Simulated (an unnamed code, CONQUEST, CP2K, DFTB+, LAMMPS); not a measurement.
**Other levels on free surface of aqueous Sr2+ and acetate, 4.6 mol of salt per kg of water at 360 K (102 atoms)**

The cell holds 102 atoms: 8 C, 32 O, 60 H and 2 Sr. Cell: a = 10.022 Å, b = 10.022 Å, c = 21.418 Å, α = 90.0°, β = 90.0°, γ = 90.0°. 24 H2O, 2 Sr2+, 4 acetate placed at random, at 1.48 g/cm³, as a film with 12 Å of vacuum; overlaps pushed apart, then 10 ps at 400 K with divalent ions of Li, Roberts, Chakravorty and Merz (J. Chem. Theory Comput. 9, 2733 (2013)); MMFF94 bonds, angles, torsions, charges and radii (Halgren, J. Comput. Chem. 17, 490 (1996)) in harmonic and 12-6 forms; SPC/E water (Berendsen, Grigera and Straatsma, J. Phys. Chem. 91, 6269 (1987)). Snapshot after 20 ps at 360 K and fixed volume. Vacuum lies along c.

Geometry: as built.

The reference, a calculation:

| Quantity | Value |
| --- | --- |
| method | Kohn-Sham DFT, PBE, PAW, plane waves (unnamed code); cutoff 420 eV, Γ point, fermi-dirac smearing of 0.05 eV; PAW set soft_2 |
| r.m.s. force component | 0.7266 eV/Å |
| longest force | 2.928 eV/Å |
| gap (highest filled to lowest empty level) | 4.336 eV |
| SCF cycles | 9 |
| time | 13 s on 4 threads of Intel Xeon 6975P-C (Granite Rapids), shared host |
| CPU time | 48 s |

Q: Estimate the differences from the reference of each run.
- CP2K PBE, DZVP-MOLOPT-SR, 600/50 Ry, OT DIIS (CP2K 2026.2; 2 threads)
- CONQUEST PBE, grid 40 Ha (CONQUEST 1.3; 2 MPI ranks)
- DFTB+ GFN1-xTB (DFTB+ 25.1; 1 thread)
- CONQUEST LDA, grid 120 Ha (CONQUEST 1.3; 4 MPI ranks)
- DFTB+ GFN2-xTB (DFTB+ 25.1; 1 thread)
- CP2K PBE+D3, DZVP-MOLOPT-SR, 600/50 Ry, OT DIIS (CP2K 2026.2; 2 threads)
- CP2K GFN1-xTB, OT DIIS (CP2K 2026.2; 1 thread)
- CONQUEST PBE, grid 120 Ha (CONQUEST 1.3; 4 MPI ranks)

Differences are against the plane-wave reference, forces as r.m.s. over components; share is that over the reference's r.m.s. force, slope the least-squares factor from reference forces to these. Total energies of different programs have different zeros and aren't compared.

| run | Δ force, r.m.s. (meV/Å) | share (%) | slope | Δ gap (eV) | cores | CPU time | memory (GiB) |
| --- | --- | --- | --- | --- | --- | --- | --- |
| reference | - | - | - | - | 4 | 48 s | 2.1 |
| CP2K PBE, DZVP-MOLOPT-SR, 600/50 Ry, OT DIIS | 92.2 | 12.7 | 1.036 | 0.278 | 2 | - | - |
| CONQUEST PBE, grid 40 Ha (coarse) | 1439 | 198 | 0.818 | 0.0727 | 2 | - | - |
| DFTB+ GFN1-xTB | 411 | 56.6 | 0.926 | 0.720 | 1 | - | - |
| CONQUEST LDA, grid 120 Ha | 372 | 51.2 | 0.854 | -0.0286 | 4 | - | - |
| DFTB+ GFN2-xTB | 427 | 58.8 | 0.905 | -0.768 | 1 | - | - |
| CP2K PBE+D3, DZVP-MOLOPT-SR, 600/50 Ry, OT DIIS | 91.9 | 12.6 | 1.036 | 0.278 | 2 | - | - |
| CP2K GFN1-xTB, OT DIIS | 464 | 63.9 | 0.933 | - | 1 | - | - |
| CONQUEST PBE, grid 120 Ha | 238 | 32.7 | 0.966 | 0.115 | 4 | - | - |

Rows marked coarse were listed beforehand as settings not expected to be converged; some can still land near the reference.

CPU time is summed over cores on a shared host, where runs went side by side, so it is rough.

The PBE runs in local orbitals, coarse settings apart, differ by 13 % (CP2K PBE, DZVP-MOLOPT-SR, 600/50 Ry, OT DIIS) to 33 % (CONQUEST PBE, grid 120 Ha); basis, grid and potentials can all enter. Tight binding differs by 57 % (DFTB+ GFN1-xTB) to 64 % (CP2K GFN1-xTB, OT DIIS); it is another model, with fitted parameters of its own, and the xTB methods hold dispersion. Rows with another functional or a dispersion term differ by 13 % (CP2K PBE+D3, DZVP-MOLOPT-SR, 600/50 Ry, OT DIIS) to 51 % (CONQUEST LDA, grid 120 Ha), which mixes the change of model with differences of basis and potentials. Runs with settings chosen to be coarse differ by 198 % (CONQUEST PBE, grid 40 Ha), their programs' other errors included. Periodic xTB results under one method name differ between programs and library versions (DFTB+ here holds tblite 0.3). With short bonds to hydrogen, sets of potentials differ among themselves by several per cent in forces even at converged cutoffs, so the reference isn't exact here either. The network of contacts between molecules at the start is that of the classical potential that made the cell, and needn't be the one that DFT or experiment would give. The electronic-structure runs sample only Γ, in a cell whose shortest periodic width is 10 Å.

[Hosts, paths, dates, database ids (printed as entryN), source tags and the programs' standing remarks are cut or masked in the printed files.]

[The MMFF94 radii named for the starting cell were scaled by 0.96; in molecules described by MMFF94, hydrogen bound to N, O or S took a small fixed 12-6 site in their place.]
